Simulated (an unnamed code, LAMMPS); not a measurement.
# Charge trapping in amorphous 32Ga2O3-68GeO2 (mol %) (69 atoms)

Aim: add and remove one electron in amorphous 32Ga2O3-68GeO2 (mol %) (69 atoms), with atoms held and relaxed, and read trapping energy and localisation.

Method: Kohn-Sham DFT, PBE, PAW (set soft_1), plane waves, in the unnamed code.

### Step 1. Starting point

The cell holds 69 atoms: 12 Ga, 13 Ge and 44 O. Its edges and angles: a = 9.780 Å, b = 9.780 Å, c = 9.780 Å, α = 90.0°, β = 90.0°, γ = 90.0°. 69 atoms (12 Fe, 13 Ge, 44 O) placed at random at 4.19 g/cm³, melted at 5000 K for 10 ps at fixed volume with the Morse and Coulomb pair potential with partial charges (Pedone, Malavasi, Menziani, Cormack and Segre, J. Phys. Chem. B 110, 11780 (2006)). Quenched from 5000 K to 300 K at 20 K/ps and fixed volume, held 5 ps, then minimised at fixed cell. Then Fe was replaced by Ga and the cell scaled by 1.006 (the potential has no terms for the new elements, so the cell is a start for a DFT relaxation).

What the set-up can't give: The quench rate of 20 K/ps is many orders above laboratory rates, so the cell is likely richer in defects and strain than a real sample. The network of bonds at the start is that of the classical potential that made the cell, and needn't be the one that DFT or experiment would give. The Brillouin zone is sampled at Γ only, in a cell whose shortest periodic width is 10 Å.

### Step 2. Single point at the start

The forces at the start show how far the geometry lies from a minimum of this functional.

input.yaml

```yaml
crystal:
  lattice:
    - [9.77983, 0.0, 0.0]
    - [0.0, 9.77983, 0.0]
    - [0.0, 0.0, 9.77983]
  atoms:
    - { symbol: Ga, position: [0.86996, 0.88951, 0.54555] }
    - { symbol: Ga, position: [0.32419, 0.61134, 0.74796] }
    - { symbol: Ga, position: [0.65876, 0.11954, 0.68941] }
    - { symbol: Ga, position: [0.5854, 0.40092, 0.80407] }
    - { symbol: Ga, position: [0.03502, 0.78679, 0.86018] }
    - { symbol: Ga, position: [0.9844, 0.59596, 0.61079] }
    - { symbol: Ga, position: [0.0813, 0.0844, 0.66809] }
    - { symbol: Ga, position: [0.31767, 0.23195, 0.80763] }
    - { symbol: Ga, position: [0.00676, 0.10558, 0.37427] }
    - { symbol: Ga, position: [0.93214, 0.35515, 0.8069] }
    - { symbol: Ga, position: [0.78587, 0.32337, 0.13866] }
    - { symbol: Ga, position: [0.79902, 0.29048, 0.49573] }
    - { symbol: Ge, position: [0.61468, 0.54137, 0.53178] }
    - { symbol: Ge, position: [0.32153, 0.57681, 0.33261] }
    - { symbol: Ge, position: [0.63266, 0.7687, 0.73752] }
    - { symbol: Ge, position: [0.83148, 0.60457, 0.29649] }
    - { symbol: Ge, position: [0.33418, 0.9047, 0.86933] }
    - { symbol: Ge, position: [0.18846, 0.37216, 0.55493] }
    - { symbol: Ge, position: [0.26313, 0.86395, 0.48545] }
    - { symbol: Ge, position: [0.75892, 0.92011, 0.21543] }
    - { symbol: Ge, position: [0.50498, 0.08925, 0.37987] }
    - { symbol: Ge, position: [0.84424, 0.59837, 0.96638] }
    - { symbol: Ge, position: [0.42272, 0.3933, 0.06321] }
    - { symbol: Ge, position: [0.27534, 0.11775, 0.13939] }
    - { symbol: Ge, position: [0.89281, 0.09421, 0.94363] }
    - { symbol: O, position: [0.5876, 0.33981, 0.09972] }
    - { symbol: O, position: [0.94993, 0.64546, 0.41822] }
    - { symbol: O, position: [0.94754, 0.73813, 0.02352] }
    - { symbol: O, position: [0.66355, 0.39257, 0.62596] }
    - { symbol: O, position: [0.46702, 0.55984, 0.4373] }
    - { symbol: O, position: [0.39531, 0.97982, 0.46376] }
    - { symbol: O, position: [0.1247, 0.2163, 0.50408] }
    - { symbol: O, position: [0.69956, 0.92734, 0.67307] }
    - { symbol: O, position: [0.2724, 0.03558, 0.76259] }
    - { symbol: O, position: [0.16996, 0.5261, 0.65178] }
    - { symbol: O, position: [0.12406, 0.09056, 0.21751] }
    - { symbol: O, position: [0.85712, 0.24466, 0.31231] }
    - { symbol: O, position: [0.00423, 0.99336, 0.85232] }
    - { symbol: O, position: [0.75126, 0.44499, 0.89946] }
    - { symbol: O, position: [0.32009, 0.98834, 0.02651] }
    - { symbol: O, position: [0.4134, 0.45884, 0.89605] }
    - { symbol: O, position: [0.61196, 0.99753, 0.27356] }
    - { symbol: O, position: [0.49392, 0.84718, 0.82682] }
    - { symbol: O, position: [0.73591, 0.70713, 0.86799] }
    - { symbol: O, position: [0.80458, 0.17783, 0.81033] }
    - { symbol: O, position: [0.20947, 0.45831, 0.40054] }
    - { symbol: O, position: [0.30523, 0.76914, 0.62489] }
    - { symbol: O, position: [0.10672, 0.25818, 0.77597] }
    - { symbol: O, position: [0.71378, 0.69075, 0.57286] }
    - { symbol: O, position: [0.52241, 0.2063, 0.80937] }
    - { symbol: O, position: [0.36776, 0.51359, 0.17487] }
    - { symbol: O, position: [0.72911, 0.48852, 0.39044] }
    - { symbol: O, position: [0.52919, 0.60293, 0.70412] }
    - { symbol: O, position: [0.22968, 0.75962, 0.8763] }
    - { symbol: O, position: [0.10985, 0.94804, 0.5118] }
    - { symbol: O, position: [0.87244, 0.94684, 0.35118] }
    - { symbol: O, position: [0.80422, 0.00958, 0.06861] }
    - { symbol: O, position: [0.89058, 0.10529, 0.56919] }
    - { symbol: O, position: [0.30744, 0.25712, 0.02618] }
    - { symbol: O, position: [0.9321, 0.40198, 0.60128] }
    - { symbol: O, position: [0.9692, 0.77924, 0.67691] }
    - { symbol: O, position: [0.26978, 0.74405, 0.35434] }
    - { symbol: O, position: [0.84613, 0.51753, 0.13896] }
    - { symbol: O, position: [0.39324, 0.16704, 0.26538] }
    - { symbol: O, position: [0.9288, 0.25212, 0.01538] }
    - { symbol: O, position: [0.73933, 0.7447, 0.23881] }
    - { symbol: O, position: [0.97116, 0.5533, 0.84066] }
    - { symbol: O, position: [0.34059, 0.33059, 0.6381] }
    - { symbol: O, position: [0.61731, 0.16202, 0.49572] }
kpoints:
  mp_grid: { grid: [1, 1, 1] }
hamiltonian:
  xc: pbe
  pseudopotentials: { kind: paw, paw: { folder: soft_1 } }
scf:
  occupations: { method: fixed }
output:
  forces: true
```

Command:

```bash
$ dft run input.yaml --threads 4 --pin off --max-ram 8192MiB --backend cpu --events-out ev --progress --plain --runs-dir out
```

Numbers of over 12 decimals in the logs are rounded to 6 here.

The log of the run:

```text
[...]
Pseudopotentials: kind: paw
Pseudopotential: Ga, paw, valence charge 13, recommended cutoff 420 eV (normal), soft_1/Ga.paw
Pseudopotential: Ge, paw, valence charge 14, recommended cutoff 420 eV (normal), soft_1/Ge.paw
Pseudopotential: O, paw, valence charge 6, recommended cutoff 420 eV (normal), soft_1/O.paw
[... 5 lines on functional and potentials left out ...]
Crystal: 69 atoms, lattice volume = 935.393 Å³
Basis set: ecut = 420 eV, 18325 PW (Γ), exchange–correlation on 144×144×144 points (8 copies of the dense FFT grid, shifted against one another)
Bands: 370, of which v1, the nominal top of the filled ones, is band 301 counted from 1 (300 counted from 0)
Symmetry: 1 space group operations
Space group: P1 (ITA 1), of the structure as read, at distance tolerance 9.8e-5 Å
k-points: 1
[... 7 lines on functional and potentials left out ...]
Initial density: superposition of atomic densities (chi_scale 0.1, normalization cell, long waves kept (reshape's long-wave potential 0.66 eV rms))
Initial wavefunctions: pseudopotential atomic-orbital guess
[...]
SCF iter   1: F=—  HF=-126211.011007 eV  |F-HF|=—  |Δ(HF+E_count)|=         —  Δρ=1.05e-1  dr2=6.61e1  ethr=3.10e-3  ⟨swp⟩=5.0  Hψ=1163  notcnv=0  defer=65
preconditioner: auto → Resta (q_TF=auto, 2.535 Å⁻¹)  ε∞=3.2  [insulator: Δε(μ)=1.625 eV  Ē_g=20.123 eV  n_scr=250 (ndim 8)  ℏωp=29.8 eV  f_vac=0.138  ε∞_Penn≈3.2]
[...]
SCF iter  13: F=—  HF=-126190.562103 eV  |F-HF|=—  |Δ(HF+E_count)|=   2.94e-7  Δρ=4.61e-6  dr2=1.95e-7  ethr=1.33e-10  ⟨swp⟩=2.0  Hψ=549  notcnv=0  defer=65
SCF iter  14: F=-126190.562103 eV  HF=-126190.562103 eV  |F-HF|=1.31e-9  |Δ(HF+E_count)|=   1.78e-8  Δρ=1.71e-6  dr2=2.70e-8  ethr=1.66e-11  ⟨swp⟩=4.0  Hψ=1105  notcnv=0
SCF 1 converged in 14 iterations: F = -126190.562103 eV  dr2 = 2.70e-8
[...]
SCF converged after 14 iterations
Free energy (F): -126190.562103 eV
Harris-Foulkes:  -126190.562103 eV  (|F-HF|=1.31e-9)
Internal energy: -126190.562103 eV  (E = F + TS)
E sigma→0 (E₀):  -126190.562103 eV
Fermi energy:    5.094688 eV
--- Per-component energies (eV) ---
[...]
Σ components = -126190.562103   (vs F -126190.562103, Δ=0.00e0)
--- Forces (eV/Å), atoms counted from 1 ---
  atom   1  Ga    -0.69997199     0.28947550     0.22599986
  atom   2  Ga     0.07610563     0.97667029    -1.56056376
  atom   3  Ga    -0.77619190    -0.72605596     0.64030142
  atom   4  Ga     0.18459072     0.12233870     0.52126889
[...]
atom  69  O      1.05997565     0.97276489     1.43622463
  max |Σ_I F_I| component: 3.72e-5 eV/Å
```

The job ended after 16 s (4 threads of Arm Neoverse V1, shared host; peak memory 1.3 GiB).

Reading the cycles: dr2 is the Hartree energy of the density residual (eV), the measure of convergence; HF is the Harris–Foulkes estimate of the energy, which meets the free energy F at convergence.

The r.m.s. force at the start is 0.87 eV/Å.

### Step 3. Relaxation

The atoms are relaxed in the fixed cell, aiming at the force tolerance of the input.

input.yaml

```yaml
crystal:
  lattice:
    - [9.77983, 0.0, 0.0]
    - [0.0, 9.77983, 0.0]
    - [0.0, 0.0, 9.77983]
  atoms:
    [... the 69 atom lines of step 2 ...]
kpoints:
  mp_grid: { grid: [1, 1, 1] }
hamiltonian:
  xc: pbe
  pseudopotentials: { kind: paw, paw: { folder: soft_1 } }
scf:
  occupations: { method: fixed }
output:
  forces: true
relax:
  f_tol: 0.05
  max_steps: 120
```

The log of the run:

```text
[...]
Crystal: 69 atoms, lattice volume = 935.393 Å³
Basis set: ecut = 420 eV, 18325 PW (Γ), exchange–correlation on 144×144×144 points (8 copies of the dense FFT grid, shifted against one another)
Bands: 370, of which v1, the nominal top of the filled ones, is band 301 counted from 1 (300 counted from 0)
Symmetry: 1 space group operations
[...]
k-points: 1
[...]
SCF iter   1: F=—  HF=-126211.011008 eV  |F-HF|=—  |Δ(HF+E_count)|=         —  Δρ=1.05e-1  dr2=6.61e1  ethr=3.10e-3  ⟨swp⟩=5.0  Hψ=1163  notcnv=0  defer=65
[...]
SCF iter   9: F=—  HF=-126190.562049 eV  |F-HF|=—  |Δ(HF+E_count)|=   8.91e-5  Δρ=8.05e-5  dr2=7.79e-5  ethr=1.49e-7  ⟨swp⟩=2.0  Hψ=516  notcnv=0  defer=67
SCF iter  10: F=-126190.562088 eV  HF=-126190.562103 eV  |F-HF|=1.52e-5  |Δ(HF+E_count)|=   5.37e-5  Δρ=5.40e-5  dr2=2.50e-5  ethr=1.04e-8  ⟨swp⟩=4.0  Hψ=1061  notcnv=0
SCF 1 converged in 10 iterations: F = -126190.562088 eV  dr2 = 2.50e-5
[...]
relax step   1: F+E_penalty+E_count = -126190.56208762 eV  Δ(F+E_penalty+E_count) = +0.000e0 eV  max|allowed force component| = 2.247e0 eV/Å  Δτ_max = 0.0000 Å  (10 SCF iters, dr2 threshold 6.25e-5 eV, accepted)
[...]
relax step   2: F+E_penalty+E_count = -126193.19323122 eV  Δ(F+E_penalty+E_count) = -2.631e0 eV  max|allowed force component| = 1.310e0 eV/Å  Δτ_max = 0.1223 Å  (7 SCF iters, dr2 threshold 1.00e-4 eV, accepted)
[...]
relax step   3: F+E_penalty+E_count = -126194.49413083 eV  Δ(F+E_penalty+E_count) = -1.301e0 eV  max|allowed force component| = 6.210e-1 eV/Å  Δτ_max = 0.1500 Å  (7 SCF iters, dr2 threshold 1.00e-4 eV, accepted)
relax step   4: F+E_penalty+E_count = -126195.32522928 eV  Δ(F+E_penalty+E_count) = -8.311e-1 eV  max|allowed force component| = 4.684e-1 eV/Å  Δτ_max = 0.2000 Å  (8 SCF iters, dr2 threshold 8.67e-5 eV, accepted)
relax step   5: F+E_penalty+E_count = -126195.60154179 eV  Δ(F+E_penalty+E_count) = -2.763e-1 eV  max|allowed force component| = 6.013e-1 eV/Å  Δτ_max = 0.1949 Å  (8 SCF iters, dr2 threshold 4.93e-5 eV, accepted)
relax step   6: F+E_penalty+E_count = -126195.79440396 eV  Δ(F+E_penalty+E_count) = -1.929e-1 eV  max|allowed force component| = 1.754e-1 eV/Å  Δτ_max = 0.2000 Å  (7 SCF iters, dr2 threshold 1.00e-4 eV, accepted)
relax step   7: F+E_penalty+E_count = -126195.90188628 eV  Δ(F+E_penalty+E_count) = -1.075e-1 eV  max|allowed force component| = 2.145e-1 eV/Å  Δτ_max = 0.2000 Å  (9 SCF iters, dr2 threshold 2.62e-6 eV, accepted)
relax step   8: F+E_penalty+E_count = -126195.98274720 eV  Δ(F+E_penalty+E_count) = -8.086e-2 eV  max|allowed force component| = 1.536e-1 eV/Å  Δτ_max = 0.2000 Å  (8 SCF iters, dr2 threshold 3.92e-6 eV, accepted)
relax step   9: F+E_penalty+E_count = -126196.03319331 eV  Δ(F+E_penalty+E_count) = -5.045e-2 eV  max|allowed force component| = 2.435e-1 eV/Å  Δτ_max = 0.2000 Å  (7 SCF iters, dr2 threshold 1.21e-5 eV, accepted)
relax step  10: F+E_penalty+E_count = -126196.05416156 eV  Δ(F+E_penalty+E_count) = -2.097e-2 eV  max|allowed force component| = 2.222e-1 eV/Å  Δτ_max = 0.2000 Å  (7 SCF iters, dr2 threshold 3.04e-5 eV, accepted)
relax step  11: F+E_penalty+E_count = -126196.07782304 eV  Δ(F+E_penalty+E_count) = -2.366e-2 eV  max|allowed force component| = 1.518e-1 eV/Å  Δτ_max = 0.0751 Å  (6 SCF iters, dr2 threshold 4.12e-5 eV, accepted)
relax step  12: F+E_penalty+E_count = -126196.05273346 eV  Δ(F+E_penalty+E_count) = +2.509e-2 eV  max|allowed force component| = 1.859e-1 eV/Å  Δτ_max = 0.1772 Å  (8 SCF iters, dr2 threshold 1.08e-5 eV, rejected (line search))
relax step  13: F+E_penalty+E_count = -126196.08702518 eV  Δ(F+E_penalty+E_count) = -9.202e-3 eV  max|allowed force component| = 6.974e-2 eV/Å  Δτ_max = 0.0692 Å  (10 SCF iters, accepted)
relax step  14: F+E_penalty+E_count = -126196.09378631 eV  Δ(F+E_penalty+E_count) = -6.761e-3 eV  max|allowed force component| = 6.588e-2 eV/Å  Δτ_max = 0.1000 Å  (9 SCF iters, accepted)
relax step  15: F+E_penalty+E_count = -126196.09319776 eV  Δ(F+E_penalty+E_count) = +5.885e-4 eV  max|allowed force component| = 7.702e-2 eV/Å  Δτ_max = 0.1500 Å  (9 SCF iters, rejected (line search))
[...]
relax step  16: F+E_penalty+E_count = -126196.09752293 eV  Δ(F+E_penalty+E_count) = -3.737e-3 eV  max|allowed force component| = 2.445e-2 eV/Å  Δτ_max = 0.0743 Å  (9 SCF iters, accepted)
SCF converged after 9 iterations
Free energy (F): -126196.097523 eV
[...]
Internal energy: -126196.097523 eV  (E = F + TS)
E sigma→0 (E₀):  -126196.097523 eV
Fermi energy:    4.935117 eV
[...]
Σ components = -126196.097523   (vs F -126196.097523, Δ=0.00e0)
--- Forces (eV/Å), atoms counted from 1 ---
  atom   1  Ga     0.00373339     0.00708333     0.01243252
  atom   2  Ga     0.01637402    -0.00377436     0.01405138
  atom   3  Ga     0.01137401    -0.02281188    -0.01805765
  atom   4  Ga    -0.02147800     0.01701055     0.02445101
[...]
atom  69  O     -0.00290263    -0.00169627    -0.00502577
  max |Σ_I F_I| component: 4.65e-5 eV/Å
--- Relaxed structure (16 steps of the walk, 14 accepted, 0 SCFs on fresh bases) ---
  F+E_penalty+E_count = -126196.09752293 eV   max|allowed force component| = 2.445e-2 eV/Å
  atoms:
    - { symbol: Ga, position: [0.879018, 0.905405, 0.564276] }
    - { symbol: Ga, position: [0.295173, 0.651234, 0.706315] }
    - { symbol: Ga, position: [0.630332, 0.080979, 0.712800] }
    - { symbol: Ga, position: [0.590473, 0.375215, 0.805289] }
[...]
- { symbol: O, position: [0.630871, 0.149787, 0.507870] }
```

It took 2.4 min on 4 threads; peak memory 1.3 GiB.

The relaxation converged after 16 steps, 5.54 eV below its start, with a largest force component of 0.024 eV/Å.

(Part 1 of 5 ends here.)

[Logs are printed without paths, hosts, clocks, repeated set-up lines and the standing remarks that a program may print on its own settings, such as how far it seeks lower states.]

[Hosts, paths, dates, database ids (printed as entryN), source tags and the programs' standing remarks are cut or masked in the printed files.]
